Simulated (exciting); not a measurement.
Consider LaF3, space group I4/mmm.

```xyz
4
Lattice="-1.8845 1.8845 3.2880 1.8845 -1.8845 3.2880 1.8845 1.8845 -3.2880" Properties=species:S:1:pos:R:3 pbc="T T T"
La    0.0000    0.0000    0.0000
F     0.0000    0.0000    3.2880
F     0.0000    1.8845    1.6440
F     1.8845    0.0000    1.6440
```

Absorber: atom 2, with 8 F at 2.50 Å and 4 La at 2.67 Å (distorted cuboctahedral, site symmetry 4/mmm). Method: exciting, all-electron LAPW+lo, LDA, exchange and screened direct term (singlet BSE), 4×4×4 shifted k points, 31 conduction bands, |G+q| up to 3 bohr⁻¹, full RPA screening with nempty = 53, Lorentzian half width 0.45 eV.

Question: What does the F K spectrum look like, and is there a bound core exciton?

Bound core exciton? Yes on this mesh: the first bright state (over 5 % of the brightest) lies at -1.47 eV from the Kohn–Sham onset. Maxima (height): -1.2 eV (0.57), 0.7 eV (1.00), 9.8 eV (0.63), 13.2 eV (0.59), 16.6 eV (0.25) and 19.3 eV (0.20).

Energy from the Kohn–Sham onset, core level to the lowest empty state found on the meshes used; Im ε in relative units:

```csv
E (eV),Im ε
-5.0,0.02
-4.5,0.03
-4.0,0.03
-3.5,0.04
-3.0,0.06
-2.5,0.10
-2.0,0.20
-1.5,0.47
-1.0,0.53
-0.5,0.45
0.0,0.55
0.5,0.94
1.0,0.96
1.5,0.87
2.0,0.69
2.5,0.45
3.0,0.27
3.5,0.18
4.0,0.14
4.5,0.13
5.0,0.14
5.5,0.18
6.0,0.22
6.5,0.28
7.0,0.33
7.5,0.38
8.0,0.39
8.5,0.46
9.0,0.52
9.5,0.59
10.0,0.61
10.5,0.53
11.0,0.48
11.5,0.45
12.0,0.42
12.5,0.46
13.0,0.57
13.5,0.57
14.0,0.50
14.5,0.38
15.0,0.31
15.5,0.26
16.0,0.24
16.5,0.25
17.0,0.22
17.5,0.19
18.0,0.19
18.5,0.20
19.0,0.20
19.5,0.20
20.0,0.16
20.5,0.14
21.0,0.13
21.5,0.13
22.0,0.12
22.5,0.11
23.0,0.11
23.5,0.11
24.0,0.11
24.5,0.12
25.0,0.12
```

Binding energies aren't converged on 64 k points, and fine structure above the first lines is partly noise of the mesh. Exchange and the short-range direct term aren't converged in the kernel cutoff. The zero comes from the unshifted 4×4×6 ground-state mesh; it is exact only where the band minimum lies on that mesh. The Kohn–Sham onset, 652 eV, is no photon energy: the scale needs a rigid shift. Bands and screening come from semilocal DFT, whose small gap overscreens. Vibrations and energy-dependent lifetimes are left out. The structure is a published determination, not relaxed.

Wall times of the underlying runs (exciting, LDA, LAPW, LaF3, 4 atoms), all on 2 MPI ranks of Arm Neoverse V1, shared host:

| run | k-mesh | empty bands | wall time |
| --- | --- | --- | --- |
| SCF | 4×4×6 | – | 32 s |
| core-level BSE, from stored matrix elements | 4×4×4 | 31 | 16 min |

Each time is that of one step. Some steps read the files of earlier runs, which need not all be listed here.

[Banner, clock and machine lines of the logs are left out without a mark of their own.]

[Logs are printed without paths, hosts, clocks, repeated set-up lines and the standing remarks that a program may print on its own settings, such as how far it seeks lower states.]

[Hosts, paths, dates, database ids (printed as entryN), source tags and the programs' standing remarks are cut or masked in the printed files.]
